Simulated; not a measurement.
# V_Sr (−2) in a 54-atom cell of SrO (Fm-3m), part 2 of 2

Aim: the structure, spin and electronic states of V_Sr in SrO (Fm-3m) with charge −2. The model is a cell of 54 host atoms with 1 Sr taken out.

Plane-wave PAW DFT, r2SCAN; relaxation and single points of a defect supercell at fixed charge in a uniform background.

So far: Starting point; Relaxing the atoms, r2SCAN.

## 3. Single point on the relaxed structure

Level of this step: plane-wave PAW DFT, r2SCAN; single point of a charged defect supercell on the structure relaxed with r2SCAN; PAW set soft_1.

The relaxed structure is kept and the sampling changed to a 2×2×2 shifted mesh. This run also reports how far each state near the gap is spread.

The sampling is now a 2×2×2 shifted mesh.

The input, qm2.point/input.yaml:

```yaml
crystal:
  checkpoint: "../qm2.relax.run"
  host: checkpoint
total_charge: -2
basis:
  ecutwfc: 500
  xc_grid: 2
hamiltonian:
  xc: r2scan
  pseudopotentials: { kind: paw, paw: { folder: soft_1 } }
kpoints:
  mp_grid: { grid: [2, 2, 2], shift: [0.5, 0.5, 0.5] }
scf:
  occupations: { method: fermi_dirac, width: 0.01 }
  max_iter: 60
output:
  forces: true
  eigenvalues: true
  charged_corrections:
    epsilon: 3.86
    static_epsilon: 21.43
    defect_position: [0.5, 0.5, 0.5]
  eigenstates: { localisation: true }
  populations: true
checkpoint:
  read: "../qm2.relax.run"
  write: "../qm2.point.run"
  compress: false
  write_wavefunctions: false
  write_every: 100000
```

On the command line:

```
$ dft run input.yaml --threads 8 --pin off --max-ram 15073MiB --backend cpu --events-out ev --progress --plain --runs-dir out
```

Numbers of over 12 decimals in the logs are rounded to 6 here.

Output:

```text
[...]
crystal.checkpoint: the structure is that of <dir>, a `relax` run, at its step 4: its result, under r2scan at a charge of -2 e; 53 atoms read, 0 with a starting moment; crystal.structure_sha256 for this input is
[...]
Crystal: 53 atoms, lattice volume = 886.401 Å³
Basis set: ecut = 500 eV, 22419 PW (Γ), exchange–correlation on 160×160×160 points (8 copies of the dense FFT grid, shifted against one another)
Bands: 265, of which v1, the nominal top of the filled ones, is band 212 counted from 1 (211 counted from 0)
Symmetry: 1 space group operations
[...]
k-points: 4 of 8 (time reversal used)
[...]
SCF iter   1: F=—  HF=-107851.579537 eV  |F-HF|=—  |Δ(HF+E_count)|=         —  Δρ=5.60e-4  dr2=2.90e-3  dr2_τ=1.56e-4  ethr=3.64e-7  ⟨swp⟩=11.5  Hψ=10654  notcnv=0  defer=20
eigensolver tolerance schedule calibrated: the retry pair's looser diagonalisation under-reported the residual by θ = 0.47 (0.12/decade); [...]
[...]
SCF iter   2: F=—  HF=-107851.578918 eV  |F-HF|=—  |Δ(HF+E_count)|=   6.19e-4  Δρ=2.64e-4  dr2=2.75e-4  dr2_τ=1.13e-4  ethr=3.64e-7  ⟨swp⟩=2.0  Hψ=1950  notcnv=0  defer=28
[...]
SCF iter   6: F=-107851.580530 eV  HF=-107851.580530 eV  |F-HF|=2.66e-8  |Δ(HF+E_count)|=   5.05e-8  Δρ=2.62e-6  dr2=5.00e-8  dr2_τ=8.13e-9  ethr=1.67e-11  ⟨swp⟩=20.8  Hψ=6778  notcnv=0
SCF 1 converged in 6 iterations: F = -107851.580530 eV  dr2 = 5.00e-8
[...]
SCF converged after 6 iterations
Free energy (F): -107851.580530 eV
[...]
Internal energy: -107851.580530 eV  (E = F + TS)
E sigma→0 (E₀):  -107851.580530 eV
Fermi energy:    9.744729 eV
[...]
--- Forces (eV/Å), atoms counted from 1 ---
  atom   1  Sr     0.00506422     0.00058606     0.00650909
  atom   2  O     -0.00302704    -0.00198711     0.00082402
  [... 6 atoms left out ...]
  atom   9  Sr    -0.00269153    -0.00052677    -0.00555566
  [... 5 atoms left out ...]
  atom  15  Sr     0.00692670    -0.00449380     0.00487626
  [... 9 atoms left out ...]
  atom  25  Sr    -0.00650262    -0.00687984    -0.00535676
  [... 3 atoms left out ...]
  atom  29  O     -0.00305820    -0.00326393    -0.01011465
  atom  30  Sr     0.00182084    -0.00473264     0.00545751
  [... 2 atoms left out ...]
  atom  33  O     -0.00327193    -0.00881178     0.00632391
  [... 1 atom left out ...]
  atom  35  O      0.00860658     0.00208363    -0.01012577
  [... 9 atoms left out ...]
  atom  45  O     -0.01080961    -0.00333284    -0.00239499
  [... 1 atom left out ...]
  atom  47  O     -0.00092375     0.00583098    -0.00275816
  [... 3 atoms left out ...]
  atom  51  O      0.00265620     0.00342687     0.01109006
  [... 2 atoms left out ...]
  max |Σ_I F_I| component: 1.54e-3 eV/Å
--- Charged-cell corrections in eV (Makov–Payne, q = -2.000 e, ε = 3.860 of the electrons, 21.430 with the ions) ---
[...]
E_corr1          = +2.243317  (monopole, q²α_M/2εL)
  F Makov-Payne    = n/a  (the rows are of the electrons' constant alone; dft place-levels tells what screens the charge)
[...]
--- Band table (eV) ---
[...]
[... further k-points left out ...]
--- Löwdin populations: 53 sites ---
  site symbol       q [e]
     0     Sr      8.3296
     1      O      7.4024
  [... 6 atoms left out ...]
     8     Sr      8.3240
  [... 5 atoms left out ...]
    14     Sr      8.3239
  [... 9 atoms left out ...]
    24     Sr      8.3240
  [... 3 atoms left out ...]
    28      O      7.3956
    29     Sr      8.3240
  [... 2 atoms left out ...]
    32      O      7.3956
  [... 1 atom left out ...]
    34      O      7.3956
  [... 9 atoms left out ...]
    44      O      7.3956
  [... 1 atom left out ...]
    46      O      7.3956
  [... 3 atoms left out ...]
    50      O      7.3956
  [... 2 atoms left out ...]
  spilling = 0.018713 (of n_electrons = 424.000000)
```

Elapsed: 47 s, on 8 threads of Arm Neoverse V2, shared host; peak memory 5.3 GiB.

Under r2SCAN at a 2×2×2 shifted mesh the largest force component on this structure is 0.02 eV/Å.

From eigenstates.tsv, first k-point; energies on the run's zero. The participation number counts the atoms that a state is spread over, of 53; bands count from 0.

```tsv
spin	band	energy (eV)	occupation	participation	largest share on	share
both	206	7.491	2.00	17.7	O47	0.08
both	207	7.491	2.00	17.7	O24	0.10
both	208	7.522	2.00	19.9	O51	0.07
both	209	7.542	2.00	13.0	O2	0.14
both	210	7.741	2.00	7.9	O45	0.17
both	211	7.742	2.00	7.9	O29	0.20
both	212	11.931	0.00	45.8	Sr1	0.03
both	213	11.986	0.00	46.6	Sr52	0.03
both	214	11.987	0.00	46.6	Sr52	0.03
both	215	12.519	0.00	44.0	Sr17	0.04
both	216	12.540	0.00	45.1	Sr36	0.04
```

Under r2SCAN at the first k-point of a 2×2×2 shifted mesh, the highest filled state is spread over 8 of 53 atoms, and the lowest empty one, 4.19 eV above it, is spread over 46 of 53 atoms.

Löwdin populations of the atoms near the centre, and their excess over far atoms of the same element, which can also hold differences between inequivalent host sites (the log counts sites from 0):

```tsv
atom	distance from the centre (Å)	electrons	excess
O33	2.73	7.396	0.008
O45	2.73	7.396	0.008
O51	2.73	7.396	0.008
O29	2.73	7.396	0.008
O35	2.73	7.396	0.008
O47	2.74	7.396	0.008
Sr25	3.50	8.324	-0.006
Sr30	3.50	8.324	-0.006
```

From the caveats of place-levels on the r2SCAN run of this state at a 2×2×2 shifted mesh, each cut to its opening words:

- charge −2: it parts from the run at its places by a charge that spreads by about 3.8 Å along one vector (1.5 Å or more is wide), by its potential at epsilon 3.86, taken [...]
- charge −2: its alignment with the host at atomic sites is doubtful: the cell is too small to show whether the defect's potential has decayed: take a larger one

## 4. What came out

- charge: −2
- total moment: none, the run has no spin polarisation
- energy gained in the first finished relaxation of this state as set up: 2.44 eV, from the randomly displaced start
- largest displacement from the ideal sites: 0.19 Å
- atoms nearest to the centre: O 2.73, O 2.73, O 2.73, O 2.73, O 2.73, O 2.74 Å
- highest filled state at the first k-point: spread over 8 of 53 atoms
- lowest empty state at the first k-point: 4.19 eV above it, spread over 46 of 53 atoms

What this shows: At charge −2 the cell relaxes by 2.44 eV from its start (a figure that depends in part on that start) in its first finished relaxation; after the last one (r2SCAN) atoms stand up to 0.19 Å from the ideal sites; at the first k-point the highest filled state is spread over 8 of 53 atoms and the lowest empty one lies 4.19 eV above it. place-levels (r2SCAN) holds charge −2 at 0 μB, and puts (−1/−2) at 0.41 eV above the valence top, with a gap of 3.78 eV. The energy fell by 2.439 eV from the randomly displaced start; against the sites as typed, O35 ends farthest off, by 0.19 Å, once the mean shift is taken out. Against a neutral run at the same places, place-levels reads the difference in charge as wide (3.80 Å where it is widest against the cell, wide from 1.52 Å); the carrier so read can be that of either run. What this leaves open: r2SCAN makes the gap too small and tends to spread out bound carriers.

[Logs are printed without paths, hosts, clocks, repeated set-up lines and the standing remarks that a program may print on its own settings, such as how far it seeks lower states.]

[Hosts, paths, dates, database ids (printed as entryN), source tags and the programs' standing remarks are cut or masked in the printed files.]

[A defect's name tells the site on which it was built; relaxed atoms can leave that site.]

[For some hosts the program warned that the k-mesh of the response run may be too coarse for force constants and the static dielectric constant; such warnings are not shown here.]
